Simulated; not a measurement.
# GdPd: parallel and opposed starts

Aim: find out whether GdPd carries moments, and which collinear order costs least.

Main program and level: unnamed code; PBEsol with U = 6 eV on Gd f; plane-wave spin-polarised DFT, collinear, default PAW files, self-consistent single point.

Report form: the programs' logs are mostly left out.

In doubt: couplings from runs with rigid moments are approximate, which bears on exchange couplings and what follows from them.

### 1. The structure

Symmetry: Cmcm, No. 63, orthorhombic system. The conventional cell has a = 3.736 Å, b = 10.550 Å, c = 4.548 Å, α = 90.00°, β = 90.00°, γ = 90.00°. Gd has 7 Pd at 2.90 to 3.02 Å nearest. Nearest to Pd lie 2 Pd at 2.90 Å and 7 Gd at 2.90 to 3.02 Å. Farther neighbours are not listed.

### 2. Run 1 (ferro ++)

The density is converged from the given moments; the state reached depends on that start.

All moments start parallel, the simplest order.

File input.yaml:

```yaml
crystal:
  lattice:
    - [1.868, -5.275, 0.0]
    - [1.868, 5.275, 0.0]
    - [0.0, 0.0, 4.548]
  atoms:
    - { symbol: Gd, position: [0.86, 0.14, 0.25], spin: 7.0 }
    - { symbol: Gd, position: [0.14, 0.86, 0.75], spin: 7.0 }
    - { symbol: Pd, position: [0.585, 0.415, 0.25] }
    - { symbol: Pd, position: [0.415, 0.585, 0.75] }
magnetization:
  spin_polarized: true
kpoints:
  mp_grid: { grid: [12, 12, 10] }
hamiltonian:
  xc: pbesol
  hubbard: { sites: [{ species: Gd, l: f, u_eff: 6.0 }] }
scf:
  occupations: { method: fermi_dirac, width: 0.1 }
  lower_state_search: "off"
checkpoint:
  write: ground.run
  compress: false
  write_wavefunctions: false
  write_every: 100000
```

The run is started by

```bash
> dft run input.yaml --threads 4 --pin off --max-ram 8192MiB --backend cpu --events-out ev --progress --plain --runs-dir out
```

Wall time 56 s (4 threads of Arm Neoverse V2, shared host); peak memory 1.9 GiB.

Site moment by atom:

```tsv
atom	site moment (μB)
Gd1	7.09
Gd2	7.09
Pd3	-0.03
Pd4	-0.03
```

The run ends ferromagnetic, with moments up to 7.09 μB.

### 3. Order 2, typed as antiferro +−

Opposed moments come next; the k mesh has the same density, so that energies compare.

input.yaml, as its differences from that of step 2:

```diff
@@ -7,3 +7,3 @@
     - { symbol: Gd, position: [0.86, 0.14, 0.25], spin: 7.0 }
-    - { symbol: Gd, position: [0.14, 0.86, 0.75], spin: 7.0 }
+    - { symbol: Gd, position: [0.14, 0.86, 0.75], spin: -7.0 }
     - { symbol: Pd, position: [0.585, 0.415, 0.25] }
```

The job ended after 89 s (4 threads; peak memory 2 GiB; 5.9 min of CPU time).

Site moment by atom:

```tsv
atom	site moment (μB)
Gd1	7.07
Gd2	-7.07
Pd3	0.01
Pd4	-0.01
```

The run ends antiferromagnetic, with moments up to 7.07 μB, 3.62 meV an atom above the first run in free energy.

### 4. Order 3, typed as antiferro q=(0,1/2,0) +−+−

Wavevectors q are in fractions of the reciprocal vectors of the first cell as typed.

This order needs a doubled cell of 8 atoms.

input.yaml, the sections that differ from step 3:

```yaml
crystal:
  lattice:
    - [1.868, -5.275, 0.0]
    - [3.736, 10.55, 0.0]
    - [0.0, 0.0, 4.548]
  atoms:
    - { symbol: Gd, position: [0.86, 0.07, 0.25], spin: 7.0 }
    - { symbol: Gd, position: [0.86, 0.57, 0.25], spin: -7.0 }
    - { symbol: Gd, position: [0.14, 0.43, 0.75], spin: 7.0 }
    - { symbol: Gd, position: [0.14, 0.93, 0.75], spin: -7.0 }
    - { symbol: Pd, position: [0.585, 0.2075, 0.25] }
    - { symbol: Pd, position: [0.585, 0.7075, 0.25] }
    - { symbol: Pd, position: [0.415, 0.2925, 0.75] }
    - { symbol: Pd, position: [0.415, 0.7925, 0.75] }
kpoints:
  mp_grid: { grid: [12, 6, 10] }
# magnetization, hamiltonian, scf, checkpoint: as in step 3
```

The job ended after 3.3 min (4 threads; peak memory 6 GiB).

Site moment by atom:

```tsv
atom	site moment (μB)
Gd1	7.08
Gd2	-7.08
Gd3	7.08
Gd4	-7.08
Pd5	-0.01
Pd6	0.01
Pd7	-0.01
Pd8	0.01
```

The run ends antiferromagnetic, with moments up to 7.08 μB, 1.55 meV an atom above the first run in free energy.

### 5. Start 4: antiferro q=(1/2,1/2,1/2) +−+−

This order needs a doubled cell of 8 atoms.

This run holds the same structure in another cell (a 5.596 → 11.192 Å, b 11.192 → 3.736 Å, c 4.548 → 7.211 Å, α 90.0 → 75.0°, β 90.0 → 39.1°, γ 141.0 → 70.5°).

input.yaml, the sections that differ from step 4:

```yaml
crystal:
  lattice:
    - [3.736, -10.55, 0.0]
    - [3.736, 0.0, 0.0]
    - [1.868, -5.275, 4.548]
  atoms:
    - { symbol: Gd, position: [0.235, 0.14, 0.25], spin: 7.0 }
    - { symbol: Gd, position: [0.735, 0.14, 0.25], spin: -7.0 }
    - { symbol: Gd, position: [0.265, 0.86, 0.75], spin: 7.0 }
    - { symbol: Gd, position: [0.765, 0.86, 0.75], spin: -7.0 }
    - { symbol: Pd, position: [0.96, 0.415, 0.25] }
    - { symbol: Pd, position: [0.46, 0.415, 0.25] }
    - { symbol: Pd, position: [0.54, 0.585, 0.75] }
    - { symbol: Pd, position: [0.04, 0.585, 0.75] }
kpoints:
  mp_grid: { grid: [7, 14, 14] }
# magnetization, hamiltonian, scf, checkpoint: as in step 4
```

Wall time 5 min (4 threads); peak memory 7.6 GiB.

Residual by cycle:

cycle, log10 residual and a bar from the least value:
```
        1        3.3 ##############################
        2        3.2 ##############################
        3        1.0 ######################
        4        0.6 #####################
        5       -0.1 ###################
        6       -0.5 ##################
        8       -1.8 ##############
        9       -2.4 ###########
       10       -3.5 ########
       11       -3.2 #########
       12       -5.2 ###
       13       -6.0
```

The run was cut off at its time limit.

After 13 cycles the residual stands at 9.6e-7.

### 6. Start 5: antiferro q=(0,1/2,1/2) +−+−

The cell is doubled to 8 atoms to hold this order.

This run holds the same structure in another cell (c 4.548 → 7.211 Å, α 90.0 → 39.1°, β 90.0 → 127.1°).

input.yaml, the sections that differ from step 5:

```yaml
crystal:
  lattice:
    - [1.868, -5.275, 0.0]
    - [3.736, 10.55, 0.0]
    - [1.868, 5.275, 4.548]
  atoms:
    - { symbol: Gd, position: [0.86, 0.945, 0.25], spin: 7.0 }
    - { symbol: Gd, position: [0.86, 0.445, 0.25], spin: -7.0 }
    - { symbol: Gd, position: [0.14, 0.055, 0.75], spin: 7.0 }
    - { symbol: Gd, position: [0.14, 0.555, 0.75], spin: -7.0 }
    - { symbol: Pd, position: [0.585, 0.0825, 0.25] }
    - { symbol: Pd, position: [0.585, 0.5825, 0.25] }
    - { symbol: Pd, position: [0.415, 0.9175, 0.75] }
    - { symbol: Pd, position: [0.415, 0.4175, 0.75] }
kpoints:
  mp_grid: { grid: [12, 8, 10] }
# magnetization, hamiltonian, scf, checkpoint: as in step 5
```

The job ended after 7.2 s (4 threads; peak memory 3 GiB).

The input was rejected at the start.

The program's message: “Error: memory limit exceeded: the `cold-start seed` phase needs 8.42 GiB against the run's memory maximum of 8.00 GiB; largest carriers: wavefunctions 5.26 GiB, hubbard atomic tables 2.63 GiB, unmodel …”

The program's reason: memory limit exceeded: the `cold-start seed` phase needs 8.42 GiB against the run's memory maximum of 8.00 GiB.

### 7. Order 6, typed as antiferro q=(0,1/2,0) +−−+

The cell is doubled to 8 atoms to hold this order.

input.yaml, the sections that differ from step 6:

```yaml
crystal:
  lattice:
    - [1.868, -5.275, 0.0]
    - [3.736, 10.55, 0.0]
    - [0.0, 0.0, 4.548]
  atoms:
    - { symbol: Gd, position: [0.86, 0.07, 0.25], spin: 7.0 }
    - { symbol: Gd, position: [0.86, 0.57, 0.25], spin: -7.0 }
    - { symbol: Gd, position: [0.14, 0.43, 0.75], spin: -7.0 }
    - { symbol: Gd, position: [0.14, 0.93, 0.75], spin: 7.0 }
    - { symbol: Pd, position: [0.585, 0.2075, 0.25] }
    - { symbol: Pd, position: [0.585, 0.7075, 0.25] }
    - { symbol: Pd, position: [0.415, 0.2925, 0.75] }
    - { symbol: Pd, position: [0.415, 0.7925, 0.75] }
kpoints:
  mp_grid: { grid: [12, 6, 10] }
# magnetization, hamiltonian, scf, checkpoint: as in step 6
```

The job ended after 3.2 min (4 threads; peak memory 6 GiB; 13 min of CPU time).

The run ends antiferromagnetic, with moments up to 7.07 μB, 4.31 meV an atom above the first run in free energy.

### 8. Energies of the orders

Lowest of the starts tried; no proof of the ground state. Ranking, by row:

```tsv
typed order	final state	order kept	energy over the lowest (meV an atom)	energy (meV a magnetic atom)	largest moment (μB)	net moment (μB a cell)	atoms
ferro ++	ferromagnetic	yes	0	0	7.094	14.64	4
antiferro q=(0,1/2,0) +-+-	antiferromagnetic	yes	1.548	3.096	7.08	0	8
antiferro +-	antiferromagnetic	yes	3.62	7.239	7.068	0	4
antiferro q=(0,1/2,0) +--+	antiferromagnetic	yes	4.307	8.614	7.066	0	8
```

### 9. Do the couplings give these energies?

Couplings from a run on the lowest state (rigid moments), the nearest shells, then any above a tenth of the largest J:

```tsv
pair	distance (Å)	mean J (meV)	range within the shell (meV)
Gd–Gd	3.73	-0.364	0
Gd–Gd	3.74	0.0498	0
Gd–Gd	3.75	0.800	0
Gd–Gd	4.55	-0.0174	0
Gd–Gd	5.28	0.501	0
Gd–Gd	5.60	0.250	0
Gd–Gd	5.89	0.204	0
Gd–Gd	6.48	-0.0759	0
Gd–Gd	7.21	0.135	0
Gd–Gd	7.43	0.324	0
Gd–Gd	8.32	0.0808	0
```

With E = −Σ J e·e over ordered pairs, summed pair by pair out to 11.81 Å, the orders cost (meV a magnetic atom):

```tsv
typed order	self-consistent	from the couplings
ferro ++	0.0	0.0
antiferro q=(0,1/2,0) +-+-	3.1	6.1
antiferro +-	7.2	9.7
antiferro q=(0,1/2,0) +--+	8.6	11.0
```

### 10. Summary of results

```yaml
lowest_state_found: ferromagnetic (typed ferro ++)
largest_site_moment_in_that_state: 7.09 μB
net_moment_a_cell_in_that_state: 14.6 μB
next_state: antiferromagnetic, 3.10 meV a magnetic atom higher
```

Of the runs that finished, the ferromagnetic state from the start «ferro ++» lies lowest, with moments up to 7.09 μB, 3.1 meV a magnetic atom below the next, an antiferromagnetic state. The moments on Gd change by no more than 1 % between the orders, so they keep their size. The couplings rank the orders as the self-consistent runs do; the largest miss is 3.01 meV, on an order at 3.10 meV. Not in the ranking, since the run did not finish: «antiferro q=(1/2,1/2,1/2) +−+−» and «antiferro q=(0,1/2,1/2) +−+−». These are free energies at a smearing of 0.1 eV; extrapolated to zero width the step to the next state is 2.25 meV a magnetic atom.

Caveats: Only free energies at a smearing of 0.1 eV are compared; with states at the Fermi level the differences shift at zero width. Only 4 distinct end states were reached, which is no proof of the ground state: further patterns and wavevectors are not in the ranking. The cell is a database entry; whether it is the phase that this substance takes at low temperature was not checked, so the results belong to this structure alone. The program's own search for lower states was off in the run that this rests on. The 4f shell is half filled, so it carries no orbital moment to first order.

[Logs and program files are shortened in this print: banners, set-up blocks, solver, clock and traceback lines can be left out without a mark of their own.]

[Logs are printed without paths, hosts, clocks, repeated set-up lines and the standing remarks that a program may print on its own settings, such as how far it seeks lower states.]

[Hosts, paths, dates, database ids (printed as entryN), source tags and the programs' standing remarks are cut or masked in the printed files.]

[Where a cell is said to come from a database of computed structures, the database is the Materials Project.]
